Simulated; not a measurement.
# Sr2NiWO6: parallel and opposed starts, part 2 of 2

Wanted: the moments of Sr2NiWO6 and the energy of each order that was tried.

Plane-wave spin-polarised DFT; first run at PBE with U = 6 eV on Ni d; each input names its own settings.

So far, largest site moment (μB): step 2 (run 1 (ferro +)) 1.71; step 3 (run 2 (antiferro q=(0,0,1/2) +−)) 1.71.

## 4. Run 3 (antiferro q=(0,1/2,0) +−)

Level of this step: PBE with U = 6 eV on Ni d; plane-wave spin-polarised DFT, collinear, default PAW files, self-consistent single point.

A self-consistent run from these starting moments shows which magnetic state they lead to.

The shells start from the occupation matrices of the lowest run so far, in the hope that the orders share one orbital state.

The cell is doubled to 20 atoms to hold this order.

This run holds the same structure in another cell (b 5.576 → 11.153 Å, c 11.153 → 5.576 Å).

input.yaml reads:

```yaml
crystal:
  lattice:
    - [-2.77855, 2.77855, 3.95655]
    - [5.5571, -5.5571, 7.9131]
    - [2.77855, 2.77855, -3.95655]
  atoms:
    - { symbol: Sr, position: [0.75, 0.125, 0.5] }
    - { symbol: Sr, position: [0.75, 0.625, 0.5] }
    - { symbol: Sr, position: [0.25, 0.375, 0.5] }
    - { symbol: Sr, position: [0.25, 0.875, 0.5] }
    - { symbol: Ni, position: [0.0, 0.0, 0.0], spin: 2.0 }
    - { symbol: Ni, position: [0.0, 0.5, 0.0], spin: -2.0 }
    - { symbol: W, position: [0.5, 0.25, 0.0] }
    - { symbol: W, position: [0.5, 0.75, 0.0] }
    - { symbol: O, position: [0.227, 0.1445, 0.516] }
    - { symbol: O, position: [0.227, 0.6445, 0.516] }
    - { symbol: O, position: [0.289, 0.3865, 0.062] }
    - { symbol: O, position: [0.289, 0.8865, 0.062] }
    - { symbol: O, position: [0.773, 0.3555, 0.484] }
    - { symbol: O, position: [0.773, 0.8555, 0.484] }
    - { symbol: O, position: [0.711, 0.1135, 0.938] }
    - { symbol: O, position: [0.711, 0.6135, 0.938] }
    - { symbol: O, position: [0.255, 0.1275, 0.0] }
    - { symbol: O, position: [0.255, 0.6275, 0.0] }
    - { symbol: O, position: [0.745, 0.3725, 0.0] }
    - { symbol: O, position: [0.745, 0.8725, 0.0] }
magnetization:
  spin_polarized: true
kpoints:
  mp_grid: { grid: [6, 3, 6] }
hamiltonian:
  xc: pbe
  hubbard:
    occupation_matrices:
      a2_more:
        matrix:
          - [0.9942, 0.0, 0.0, 0.0, 0.0]
          - [0.0, 0.9956, 0.0, 0.0, 0.0]
          - [0.0, 0.0, 0.9956, 0.0, 0.0]
          - [0.0, 0.0, 0.0, 0.9964, 0.0004]
          - [0.0, 0.0, 0.0, 0.0004, 0.994]
      a2_less:
        matrix:
          - [0.1386, 0.0, 0.0, 0.0, 0.0]
          - [0.0, 0.9926, -0.0001, 0.0, 0.0]
          - [0.0, -0.0001, 0.9926, 0.0, 0.0]
          - [0.0, 0.0, 0.0, 0.9478, -0.1927]
          - [0.0, 0.0, 0.0, -0.1927, 0.1796]
    sites:
      - { site: 4, l: d, u_eff: 6.0, starting_ns: [{ spin: up, occupation_matrix: a2_more }, { spin: down, occupation_matrix: a2_less }] }
      - { site: 5, l: d, u_eff: 6.0, starting_ns: [{ spin: up, occupation_matrix: a2_less }, { spin: down, occupation_matrix: a2_more }] }
scf:
  occupations: { method: fermi_dirac, width: 0.1 }
  lower_state_search: "off"
checkpoint:
  write: ground.run
  compress: false
  write_wavefunctions: false
  write_every: 100000
```

Run with:

```
dft run input.yaml --threads 4 --pin off --max-ram 15360MiB --backend cpu --events-out ev --progress --plain --runs-dir out
```

Numbers of over 12 decimals in the logs are rounded to 6 here.

The program printed:

```text
[...]
Crystal: 20 atoms, lattice volume = 244.367 Å³
Basis set: ecut = 420 eV, 4801 PW (Γ)
Bands: 110, of which v1, the nominal top of the filled ones, is band 88 counted from 1 (87 counted from 0)
Symmetry: 2 space group operations
[...]
k-points: 56 of 108
[...]
Starting moments: Σ|m| = 4 μB on 2 of 20 sites
[...]
Free energy (F): -53449.495970 eV
[...]
Internal energy: -53449.495970 eV  (E = F + TS)
E sigma→0 (E₀):  -53449.495970 eV
Entropy (-TS):   -0.000000 eV (-0.000 meV/atom)
Fermi energy:    11.819404 eV
[...]
--- Specified on-site occupations, and those of the state reported ---
  electrons in the specified blocks: 16.4540 specified, 16.4631 found
[...]
Occupation matrices written to <dir>
[key lines of the parts left out:]
SCF converged after 14 iterations
Magnetization: -0.0000 μB (88.0000 up, 88.0000 down)
```

Elapsed: 68 s, on 4 threads of Arm Neoverse V2, shared host; peak memory 2.7 GiB; 4.5 min of CPU time.

Site moment by atom:

| atom | site moment (μB) |
| --- | --- |
| Sr1 | 0.00 |
| Sr2 | 0.00 |
| Sr3 | 0.00 |
| Sr4 | 0.00 |
| Ni5 | 1.70 |
| Ni6 | -1.70 |
| W7 | 0.00 |
| W8 | 0.00 |
| O9 | 0.03 |
| O10 | -0.03 |
| O11 | -0.03 |
| O12 | 0.03 |
| O13 | -0.03 |
| O14 | 0.03 |
| O15 | 0.03 |
| O16 | -0.03 |
| O17 | 0.03 |
| O18 | -0.03 |
| O19 | -0.03 |
| O20 | 0.03 |

The run ends antiferromagnetic, with moments up to 1.70 μB, 1.36 meV an atom below the first run in free energy.

## 5. Start 4: antiferro q=(1/2,1/2,1/2) +−

To compare like with like, the orbital state of the lowest run so far is carried over.

The cell is doubled to 20 atoms to hold this order.

This run holds the same structure in another cell (a 5.576 → 11.153 Å, b 11.153 → 7.913 Å, c 5.576 → 5.557 Å, α 120.2 → 90.0°, β 120.2 → 60.1°, γ 89.6 → 44.8°).

input.yaml reads:

```yaml
crystal:
  lattice:
    - [-5.5571, 5.5571, 7.9131]
    - [0.0, 0.0, 7.9131]
    - [0.0, 5.5571, 0.0]
  atoms:
    - { symbol: Sr, position: [0.0, 0.25, 0.5] }
    - { symbol: Sr, position: [0.5, 0.25, 0.5] }
    - { symbol: Sr, position: [0.5, 0.75, 0.5] }
    - { symbol: Sr, position: [0.0, 0.75, 0.5] }
    - { symbol: Ni, position: [0.0, 0.0, 0.0], spin: 2.0 }
    - { symbol: Ni, position: [0.5, 0.0, 0.0], spin: -2.0 }
    - { symbol: W, position: [0.0, 0.5, 0.0] }
    - { symbol: W, position: [0.5, 0.5, 0.0] }
    - { symbol: O, position: [0.711, 0.289, 0.516] }
    - { symbol: O, position: [0.211, 0.289, 0.516] }
    - { symbol: O, position: [0.727, 0.773, 0.062] }
    - { symbol: O, position: [0.227, 0.773, 0.062] }
    - { symbol: O, position: [0.789, 0.711, 0.484] }
    - { symbol: O, position: [0.289, 0.711, 0.484] }
    - { symbol: O, position: [0.773, 0.227, 0.938] }
    - { symbol: O, position: [0.273, 0.227, 0.938] }
    - { symbol: O, position: [0.0, 0.255, 0.0] }
    - { symbol: O, position: [0.5, 0.255, 0.0] }
    - { symbol: O, position: [0.0, 0.745, 0.0] }
    - { symbol: O, position: [0.5, 0.745, 0.0] }
magnetization:
  spin_polarized: true
kpoints:
  mp_grid: { grid: [3, 6, 6] }
hamiltonian:
  xc: pbe
  hubbard:
    occupation_matrices:
      a2_more:
        matrix:
          - [0.9937, 0.0, 0.0, 0.0, 0.0]
          - [0.0, 0.9956, 0.0, 0.0, 0.0]
          - [0.0, 0.0, 0.9956, 0.0, 0.0]
          - [0.0, 0.0, 0.0, 0.9964, 0.0003]
          - [0.0, 0.0, 0.0, 0.0003, 0.9936]
      a2_less:
        matrix:
          - [0.1416, 0.0, 0.0001, 0.0, 0.0]
          - [0.0, 0.9926, 0.0, 0.0, 0.0]
          - [0.0001, 0.0, 0.9926, 0.0, 0.0001]
          - [0.0, 0.0, 0.0, 0.9475, -0.1928]
          - [0.0, 0.0, 0.0001, -0.1928, 0.1824]
    sites:
      - { site: 4, l: d, u_eff: 6.0, starting_ns: [{ spin: up, occupation_matrix: a2_more }, { spin: down, occupation_matrix: a2_less }] }
      - { site: 5, l: d, u_eff: 6.0, starting_ns: [{ spin: up, occupation_matrix: a2_less }, { spin: down, occupation_matrix: a2_more }] }
scf:
  occupations: { method: fermi_dirac, width: 0.1 }
  lower_state_search: "off"
checkpoint:
  write: ground.run
  compress: false
  write_wavefunctions: false
  write_every: 100000
```

The program printed:

```text
[...]
Free energy (F): -53449.470209 eV
[...]
Internal energy: -53449.470208 eV  (E = F + TS)
E sigma→0 (E₀):  -53449.470208 eV
Entropy (-TS):   -0.000001 eV (-0.000 meV/atom)
Fermi energy:    11.914037 eV
[...]
--- Specified on-site occupations, and those of the state reported ---
  electrons in the specified blocks: 16.4632 specified, 16.4543 found
[...]
Occupation matrices written to <dir>
[key lines of the parts left out:]
SCF converged after 14 iterations
Magnetization: 0.0000 μB (88.0000 up, 88.0000 down)
```

The job ended after 38 s (4 threads; peak memory 2.5 GiB).

The run ends antiferromagnetic, with moments up to 1.71 μB, 0.0730 meV an atom below the first run in free energy.

## 6. Order 5, typed as antiferro q=(0,0,1/2) +−

The same order again, its shells started from the orbital state of the lowest run.

input.yaml, the sections that differ from step 5:

```yaml
crystal:
  lattice:
    - [-2.77855, 2.77855, 3.95655]
    - [2.77855, -2.77855, 3.95655]
    - [5.5571, 5.5571, -7.9131]
  atoms:
    - { symbol: Sr, position: [0.75, 0.25, 0.25] }
    - { symbol: Sr, position: [0.75, 0.25, 0.75] }
    - { symbol: Sr, position: [0.25, 0.75, 0.25] }
    - { symbol: Sr, position: [0.25, 0.75, 0.75] }
    - { symbol: Ni, position: [0.0, 0.0, 0.0], spin: 2.0 }
    - { symbol: Ni, position: [0.0, 0.0, 0.5], spin: -2.0 }
    - { symbol: W, position: [0.5, 0.5, 0.0] }
    - { symbol: W, position: [0.5, 0.5, 0.5] }
    - { symbol: O, position: [0.227, 0.289, 0.258] }
    - { symbol: O, position: [0.227, 0.289, 0.758] }
    - { symbol: O, position: [0.289, 0.773, 0.031] }
    - { symbol: O, position: [0.289, 0.773, 0.531] }
    - { symbol: O, position: [0.773, 0.711, 0.242] }
    - { symbol: O, position: [0.773, 0.711, 0.742] }
    - { symbol: O, position: [0.711, 0.227, 0.469] }
    - { symbol: O, position: [0.711, 0.227, 0.969] }
    - { symbol: O, position: [0.255, 0.255, 0.0] }
    - { symbol: O, position: [0.255, 0.255, 0.5] }
    - { symbol: O, position: [0.745, 0.745, 0.0] }
    - { symbol: O, position: [0.745, 0.745, 0.5] }
kpoints:
  mp_grid: { grid: [6, 6, 3] }
# magnetization, hamiltonian, scf, checkpoint: as in step 5
```

The program printed:

```text
[...]
Crystal: 20 atoms, lattice volume = 244.367 Å³
Basis set: ecut = 420 eV, 4807 PW (Γ)
Bands: 110, of which v1, the nominal top of the filled ones, is band 88 counted from 1 (87 counted from 0)
Symmetry: 2 space group operations
k-points: 56 of 108
[...]
Starting moments: Σ|m| = 4 μB on 2 of 20 sites
[...]
Free energy (F): -53449.470678 eV
[...]
Internal energy: -53449.470677 eV  (E = F + TS)
E sigma→0 (E₀):  -53449.470677 eV
Entropy (-TS):   -0.000001 eV (-0.000 meV/atom)
Fermi energy:    11.915195 eV
[...]
--- Specified on-site occupations, and those of the state reported ---
  electrons in the specified blocks: 16.4632 specified, 16.4544 found
[...]
Occupation matrices written to <dir>
[key lines of the parts left out:]
SCF converged after 14 iterations
Magnetization: 0.0000 μB (88.0000 up, 88.0000 down)
```

It took 71 s on 4 threads; peak memory 2.7 GiB; 4.7 min of CPU time.

The run ends antiferromagnetic, with moments up to 1.71 μB, 0.0965 meV an atom below the first run in free energy.

It ends on the same state as the earlier run of this order.

## 7. Order 6, typed as ferro +

The same order again, its shells started from the orbital state of the lowest run.

input.yaml reads:

```yaml
crystal:
  lattice:
    - [-2.77855, 2.77855, 3.95655]
    - [2.77855, -2.77855, 3.95655]
    - [2.77855, 2.77855, -3.95655]
  atoms:
    - { symbol: Sr, position: [0.75, 0.25, 0.5] }
    - { symbol: Sr, position: [0.25, 0.75, 0.5] }
    - { symbol: Ni, position: [0.0, 0.0, 0.0], spin: 2.0 }
    - { symbol: W, position: [0.5, 0.5, 0.0] }
    - { symbol: O, position: [0.227, 0.289, 0.516] }
    - { symbol: O, position: [0.289, 0.773, 0.062] }
    - { symbol: O, position: [0.773, 0.711, 0.484] }
    - { symbol: O, position: [0.711, 0.227, 0.938] }
    - { symbol: O, position: [0.255, 0.255, 0.0] }
    - { symbol: O, position: [0.745, 0.745, 0.0] }
magnetization:
  spin_polarized: true
kpoints:
  mp_grid: { grid: [6, 6, 6] }
hamiltonian:
  xc: pbe
  hubbard:
    occupation_matrices:
      a2_more:
        matrix:
          - [0.9937, 0.0, 0.0, 0.0, 0.0]
          - [0.0, 0.9956, 0.0, 0.0, 0.0]
          - [0.0, 0.0, 0.9956, 0.0, 0.0]
          - [0.0, 0.0, 0.0, 0.9964, 0.0003]
          - [0.0, 0.0, 0.0, 0.0003, 0.9936]
      a2_less:
        matrix:
          - [0.1416, 0.0, 0.0001, 0.0, 0.0]
          - [0.0, 0.9926, 0.0, 0.0, 0.0]
          - [0.0001, 0.0, 0.9926, 0.0, 0.0001]
          - [0.0, 0.0, 0.0, 0.9475, -0.1928]
          - [0.0, 0.0, 0.0001, -0.1928, 0.1824]
    sites:
      - { site: 2, l: d, u_eff: 6.0, starting_ns: [{ spin: up, occupation_matrix: a2_more }, { spin: down, occupation_matrix: a2_less }] }
scf:
  occupations: { method: fermi_dirac, width: 0.1 }
  lower_state_search: "off"
checkpoint:
  write: ground.run
  compress: false
  write_wavefunctions: false
  write_every: 100000
```

The program printed:

```text
[...]
Crystal: 10 atoms, lattice volume = 122.184 Å³
Basis set: ecut = 420 eV, 2421 PW (Γ)
Bands: 55, of which v1, the nominal top of the filled ones, is band 44 counted from 1 (43 counted from 0)
Symmetry: 2 space group operations
k-points: 112 of 216
[...]
Starting moments: Σ|m| = 2 μB on 1 of 10 sites
[...]
Free energy (F): -26724.734374 eV
[...]
Internal energy: -26724.734373 eV  (E = F + TS)
E sigma→0 (E₀):  -26724.734374 eV
Entropy (-TS):   -0.000001 eV (-0.000 meV/atom)
Fermi energy:    11.912021 eV
[...]
--- Specified on-site occupations, and those of the state reported ---
  electrons in the specified blocks: 8.2316 specified, 8.2271 found
[...]
Occupation matrices written to <dir>
[key lines of the parts left out:]
SCF converged after 14 iterations
Magnetization: 2.0000 μB (45.0000 up, 43.0000 down)
```

The job ended after 31 s (4 threads; peak memory 1.5 GiB; 1.9 min of CPU time).

The run ends ferromagnetic, with moments up to 1.71 μB.

It ends on the same state as the earlier run of this order.

## 8. The states side by side

Lowest of the starts tried; no proof of the ground state. Ranking, by row:

| typed order | final state | order kept | energy over the lowest (meV an atom) | energy (meV a magnetic atom) | largest moment (μB) | net moment (μB a cell) | atoms |
| --- | --- | --- | --- | --- | --- | --- | --- |
| antiferro q=(0,1/2,0) +- | antiferromagnetic | yes | 0 | 0 | 1.699 | 0 | 20 |
| antiferro q=(0,0,1/2) +- | antiferromagnetic | yes | 1.265 | 12.65 | 1.706 | 0 | 20 |
| antiferro q=(1/2,1/2,1/2) +- | antiferromagnetic | yes | 1.288 | 12.88 | 1.707 | 0 | 20 |
| ferro + | ferromagnetic | yes | 1.361 | 13.61 | 1.706 | 2 | 10 |

## 9. Do the couplings give these energies?

Couplings from a run on the lowest state (constrained moments), the nearest shells, then any above a tenth of the largest J:

| pair | distance (Å) | mean J (meV) | range within the shell (meV) |
| --- | --- | --- | --- |
| Ni–Ni | 5.56 | -0.0744 | 0.0060 |
| Ni–Ni | 5.58 | -0.0390 | 0.0063 |
| Ni–Ni | 7.86 | -1.03 | 0 |
| Ni–Ni | 7.91 | -1.13 | 0 |
| Ni–Ni | 9.64 | -1.3e-4 | 0 |
| Ni–Ni | 9.67 | -3.6e-4 | 0 |

With E = −Σ J e·e over ordered pairs, summed pair by pair out to 11.11 Å, the orders cost (meV a magnetic atom):

| typed order | self-consistent | from the couplings |
| --- | --- | --- |
| antiferro q=(0,1/2,0) +- | 0.0 | 0.0 |
| antiferro q=(0,0,1/2) +- | 12.6 | 12.5 |
| antiferro q=(1/2,1/2,1/2) +- | 12.9 | 12.8 |
| ferro + | 13.6 | 13.4 |

## 10. Summary of results

| Property | Result |
| --- | --- |
| lowest state found | antiferromagnetic (typed antiferro q=(0,1/2,0) +−) |
| largest site moment in that state | 1.70 μB |
| net moment a cell in that state | 0 μB |
| next state | antiferromagnetic, 12.6 meV a magnetic atom higher |

What this shows: Of the runs that finished, the antiferromagnetic state from the start «antiferro q=(0,1/2,0) +−» lies lowest, with moments up to 1.70 μB, 13 meV a magnetic atom below the next, another antiferromagnetic state. The moments on Ni change by no more than 1 % between the orders, so they keep their size. The couplings rank the orders as the self-consistent runs do; the largest miss is 0.214 meV, on an order at 13.6 meV.

Caveats: Only 4 distinct collinear end states were compared; further patterns, canted and longer-period orders are not in the ranking. Computed site moments are spin alone, inside a sphere; measured ones hold the orbital part as well. The cell is a database entry; whether it is the phase that this substance takes at low temperature was not checked, so the results belong to this structure alone. The program's own search for lower states was off in the run that this rests on.

Computed beside measured:

| quantity | measured | PBE with U = 6 eV on Ni d |
| --- | --- | --- |
| moment (Ni) (μB) | 1.9 | 1.70 (-10.6 %) |

Measured values from arxiv:2303.14370 (2023).

Verdict: The moment is off by -10.6 %. No cell relaxation is part of this session.

[Logs and program files are shortened in this print: banners, set-up blocks, solver, clock and traceback lines can be left out without a mark of their own.]

[Logs are printed without paths, hosts, clocks, repeated set-up lines and the standing remarks that a program may print on its own settings, such as how far it seeks lower states.]

[Hosts, paths, dates, database ids (printed as entryN), source tags and the programs' standing remarks are cut or masked in the printed files.]

[Where a cell is said to come from a database of computed structures, the database is the Materials Project.]
